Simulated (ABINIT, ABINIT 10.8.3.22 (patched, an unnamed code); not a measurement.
# NaF (Villiaumite): G0W0 with ABINIT, start to end

How does a plane-wave GW calculation on NaF (Villiaumite) run from the first input to the gap?

Program: ABINIT 10.8.3.22 (patched build). Level of theory: PBEsol and many-body steps on it, plane waves. Results are calculated unless marked as measured.

## (1) The structure

The structure is cubic, space group Fm-3m (No. 225). Conventional cell: a = 4.640 Å, b = 4.640 Å, c = 4.640 Å, α = 90.00°, β = 90.00°, γ = 90.00°. Nearest to Na lie 6 F at 2.32 Å. Nearest to F lie 6 Na at 2.32 Å. Farther neighbours and most contacts between anions are not listed.

The cell and positions come from the Crystallography Open Database and are kept as given unless a step says otherwise.

## (2) Ground state

This step: ABINIT 10.8.3.22 (patched build); DFT, PBEsol, plane waves, norm-conserving pseudopotentials.

The ground-state density comes first.

Contents of run.abi:

```
acell 3*1.0 Angstrom
rprim 
  -0.000000000000 2.320000000000 2.320000000000
  2.320000000000 -0.000000000000 2.320000000000
  2.320000000000 2.320000000000 -0.000000000000
ntypat 2
znucl 11 9
natom 2
typat 1 2
xred 
  0.000000000000 0.000000000000 0.000000000000
  0.500000000000 0.500000000000 0.500000000000
pp_dirpath "pseudos"
pseudos "Na.upf, F.upf"
ecut 38
ngkpt 8 8 8
nshiftk 1
shiftk 0 0 0
kptopt 1
chksymbreak 0
nband 13
occopt 1
tolvrs 1e-10
nstep 60
prtwf 0
optforces 0
optstress 0
indata_prefix "in"
outdata_prefix "out"
tmpdata_prefix "tmp"
```

On the command line:

```sh
abinit run.abi > log
```

Numbers of over 12 decimals in the logs are rounded to 6 here.

Output:

```text
.Version 10.8.3.22 of ABINIT. v10.8.2 released Aug 2026.

 Symmetries : space group Fm -3 m (#225); Bravais cF (face-center cubic)
================================================================================
 Values of the parameters that define the memory need of the present run
     intxc =       0    ionmov =       0      iscf =       7    lmnmax =       5
     lnmax =       5     mgfft =      36  mpssoang =       3    mqgrid =    3001
     natom =       2  nloc_mem =       1    nspden =       1   nspinor =       1
    nsppol =       1      nsym =      48    n1xccc =    2501    ntypat =       2
    occopt =       1   xclevel =       2
-    mband =          13        mffmem =           1         mkmem =          29
       mpw =        1902          nfft =       46656          nkpt =          29
================================================================================
  Rough estimation (10% accuracy) of disk space for files :
================================================================================

--------------------------------------------------------------------------------
------------- Echo of variables that govern the present computation ------------
--------------------------------------------------------------------------------
 -outvars: echo values of preprocessed input variables --------
            acell      1.8897261259E+00  1.8897261259E+00  1.8897261259E+00 Bohr

      chksymbreak           0
             ecut      3.80000000E+01 Hartree
-          fftalg         112

              ixc     -116133
              kpt      0.00000000E+00  0.00000000E+00  0.00000000E+00
                       1.25000000E-01  0.00000000E+00  0.00000000E+00
                       2.50000000E-01  0.00000000E+00  0.00000000E+00
                       3.75000000E-01  0.00000000E+00  0.00000000E+00
                       5.00000000E-01  0.00000000E+00  0.00000000E+00
                       1.25000000E-01  1.25000000E-01  0.00000000E+00
                       2.50000000E-01  1.25000000E-01  0.00000000E+00
                       3.75000000E-01  1.25000000E-01  0.00000000E+00
                       5.00000000E-01  1.25000000E-01  0.00000000E+00
   [... 18 further rows ...]
                      -3.75000000E-01  5.00000000E-01  1.25000000E-01
                      -2.50000000E-01  5.00000000E-01  2.50000000E-01
         kptrlatt        8    0    0      0    8    0      0    0    8
          kptrlen      4.96011604E+01
P           mkmem          29
            natom           2
            nband          13
            ngfft          36      36      36
             nkpt          29
            nstep          60
             nsym          48
           ntypat           2
              occ      2.000000  2.000000  2.000000  2.000000  2.000000  2.000000
                       2.000000  2.000000  0.000000  0.000000  0.000000  0.000000
                       0.000000
        optforces           0
        optstress           0
            prtwf           0
            rprim     -0.0000000000E+00  2.3200000000E+00  2.3200000000E+00
[...]
spgroup         225

           tolvrs      1.00000000E-10

             xred      0.0000000000E+00  0.0000000000E+00  0.0000000000E+00
[...]
znucl       11.00000    9.00000

================================================================================

 chkinp: Checking input parameters for consistency.

================================================================================
== DATASET  1 ==================================================================
-   mpi_nproc: 1, omp_nthreads: -1 (-1 if OMP is not activated)

--- !DatasetInfo
iteration_state: {dtset: 1, }
dimensions: {natom: 2, nkpt: 29, mband: 13, nsppol: 1, nspinor: 1, nspden: 1, mpw: 1902, }
cutoff_energies: {ecut:  38.0, pawecutdg:  -1.0, }
electrons: {nelect:   1.60000000E+01, charge:   0.00000000E+00, occopt:   1.00000000E+00, tsmear:   1.00000000E-02, }

 Real(R)+Recip(G) space primitive vectors, cartesian coordinates (Bohr,Bohr^-1):
 R(1)=  0.0000000  4.3841646  4.3841646  G(1)= -0.1140468  0.1140468  0.1140468
 R(2)=  4.3841646  0.0000000  4.3841646  G(2)=  0.1140468 -0.1140468  0.1140468
 R(3)=  4.3841646  4.3841646  0.0000000  G(3)=  0.1140468  0.1140468 -0.1140468
 Unit cell volume ucvol=  1.6853517E+02 bohr^3
 Angles (23,13,12)=  6.00000000E+01  6.00000000E+01  6.00000000E+01 degrees

 getcut: wavevector=  0.0000  0.0000  0.0000  ngfft=  36  36  36
         ecut(hartree)=     38.000   => boxcut(ratio)=   2.09240

--- Pseudopotential description ------------------------------------------------
- Na Generated using ONCVPSP code by D. R. Hamann
- 11.00000   9.00000  180301                  znucl, zion, pspdat
12 -116133 1 -1 2016                          pspcod,pspxc,lmax,lloc,mmax
     nproj     2     2     0
  pspatm : epsatm=    9.32918808
         --- l  ekb(1:nproj) -->
[...]
pspatm: atomic psp has been read  and splines computed

- F Generated using ONCVPSP code by D. R. Hamann
-  9.00000   7.00000  180301                  znucl, zion, pspdat
12 -116133 2 -1 832                           pspcod,pspxc,lmax,lloc,mmax
     nproj     2     2     1
  pspatm : epsatm=    4.89824381
         --- l  ekb(1:nproj) -->
[...]
1   -3.978753   -1.295852
             2   -2.394754
 pspatm: atomic psp has been read  and splines computed

   2.27638910E+02                                ecore*ucvol(ha*bohr**3)
--------------------------------------------------------------------------------

_setup2: Arith. and geom. avg. npw (full set) are    1885.064    1885.048

================================================================================

--- !BeginCycle
iteration_state: {dtset: 1, }
solver: {iscf: 7, nstep: 60, nline: 4, wfoptalg: 0, }
tolerances: {tolvrs: 1.00E-10, }

     iter   Etot(hartree)      deltaE(h)  residm     vres2
 ETOT  1  -70.235117210753    -7.024E+01 7.980E-02 2.343E+02
 ETOT  2  -70.249083694559    -1.397E-02 3.399E-03 1.841E+02
 ETOT  3  -70.302400346445    -5.332E-02 2.296E-03 7.804E+00
 ETOT  4  -70.304255055335    -1.855E-03 1.831E-04 9.998E-03
 ETOT  5  -70.304256187106    -1.132E-06 1.502E-05 6.724E-04
 ETOT  6  -70.304256323544    -1.364E-07 7.637E-05 1.308E-05
 ETOT  7  -70.304256324983    -1.439E-09 6.827E-06 1.673E-06
 ETOT  8  -70.304256325347    -3.640E-10 2.259E-05 3.919E-08
 ETOT  9  -70.304256325353    -6.040E-12 2.245E-06 9.064E-10
 ETOT 10  -70.304256325352     9.379E-13 6.528E-06 1.089E-11

 At SCF step   10       vres2   =  1.09E-11 < tolvrs=  1.00E-10 =>converged.

--- !ResultsGS
iteration_state: {dtset: 1, }
comment   : Summary of ground state results
lattice_vectors:
- [ -0.0000000,   4.3841646,   4.3841646, ]
- [  4.3841646,  -0.0000000,   4.3841646, ]
- [  4.3841646,   4.3841646,  -0.0000000, ]
lattice_lengths: [   6.20015,    6.20015,    6.20015, ]
lattice_angles: [ 60.000,  60.000,  60.000, ] # degrees, (23, 13, 12)
lattice_volume:   1.6853517E+02
convergence: {deltae:  9.379E-13, res2:  1.089E-11, residm:  6.528E-06, diffor:  0.000E+00, }
etotal    :  -7.03042563E+01
entropy   :   0.00000000E+00
fermie    :  -5.45562277E-02
cartesian_stress_tensor: null
pressure_GPa: null
xred      :
- [  0.0000E+00,   0.0000E+00,   0.0000E+00, Na]
- [  5.0000E-01,   5.0000E-01,   5.0000E-01,  F]
cartesian_forces: null
force_length_stats: {min: null, max: null, mean: null, }

 Integrated electronic density in atomic spheres:
 ------------------------------------------------
 Atom  Sphere_radius  Integrated_density
    1        2.00000          7.96219400
    2        2.00000          7.02568593
================================================================================

 ----iterations are completed or convergence reached----

 Mean square residual over all n,k,spin=   17.323E-09; max=  65.277E-07
 reduced coordinates (array xred) for    2 atoms
       0.000000000000      0.000000000000      0.000000000000
       0.500000000000      0.500000000000      0.500000000000
 rms dE/dt=  0.0000E+00; max dE/dt=  0.0000E+00; dE/dt below (all hartree)
    1       0.000000000000      0.000000000000      0.000000000000
    2       0.000000000000      0.000000000000      0.000000000000

 cartesian coordinates (angstrom) at end:
    1      0.000000     0.000000     0.000000
    2      2.320000     2.320000     2.320000
 length scales=  1.889726125908  1.889726125908  1.889726125908 bohr
              =  1.000000000000  1.000000000000  1.000000000000 angstroms
 prteigrs : about to open file out_EIG
 Fermi (or HOMO) energy (hartree) =  -0.05456   Average Vxc (hartree)=  -0.34178
 Eigenvalues (hartree) for nkpt=  29  k points:
 kpt#   1, nband= 13, wtk=  0.00195, kpt=  0.0000  0.0000  0.0000 (reduced coord)
  -1.77369   -0.75210   -0.74655   -0.74655   -0.74655   -0.05456   -0.05456   -0.05456
   0.17257    0.64004    0.64004    0.64004    0.73704
 prteigrs : prtvol=0 or 1, do not print more k-points.

--- !EnergyTerms
iteration_state     : {dtset: 1, }
comment             : Components of total free energy in Hartree
kinetic             :  4.40222607282847E+01
hartree             :  2.26544315819411E+01
xc                  : -1.22430832748208E+01
Ewald energy        : -4.18174542933785E+01
psp_core            :  1.35069081150960E+00
local_psp           : -6.67949880356657E+01
non_local_psp       : -1.74761138432225E+01
total_energy        : -7.03042563253522E+01
total_energy_eV     : -1.91307627360561E+03
band_energy         : -9.99275141363915E+00

== END DATASET(S) ==============================================================
================================================================================

 -outvars: echo values of variables after computation  --------
           etotal     -7.0304256325E+01
            nband          13
             nkpt          29
          spgroup         225
 [... the other variables as echoed above ...]

 Calculation completed.
```

The job ended after 17 s (1 MPI rank of Arm Neoverse V2, shared host; peak memory 0.07 GiB).

This step gave:

```yaml
total_energy: -1913.0763 eV
gap: 6.181 eV
k_of_the_valence_top: 0, 0, 0
k_of_the_conduction_bottom: 0, 0, 0
least_direct_gap: 6.181 eV
```

The gap is direct, at Γ.

[end of part 1 of 3]

[Paths, hosts, dates, memory and timing lines, banners, echoed tables and standing remarks are left out of the program output.]

[Logs are printed without paths, hosts, clocks, repeated set-up lines and the standing remarks that a program may print on its own settings, such as how far it seeks lower states.]

[Runs of the session that timed out or met a known fault of the program may be left out.]

[Hosts, paths, dates, database ids (printed as entryN), source tags and the programs' standing remarks are cut or masked in the printed files.]

[G0W0 gaps are taken among the corrected bands and points alone; a level outside them can change the order at an edge.]

[Where the unnamed code stands beside ABINIT at settings called matched, ABINIT's density can come from a denser mesh and the files from another edition; pairs whose starting gaps differed by over 0.03 eV were left out, so agreement reads better than it is.]
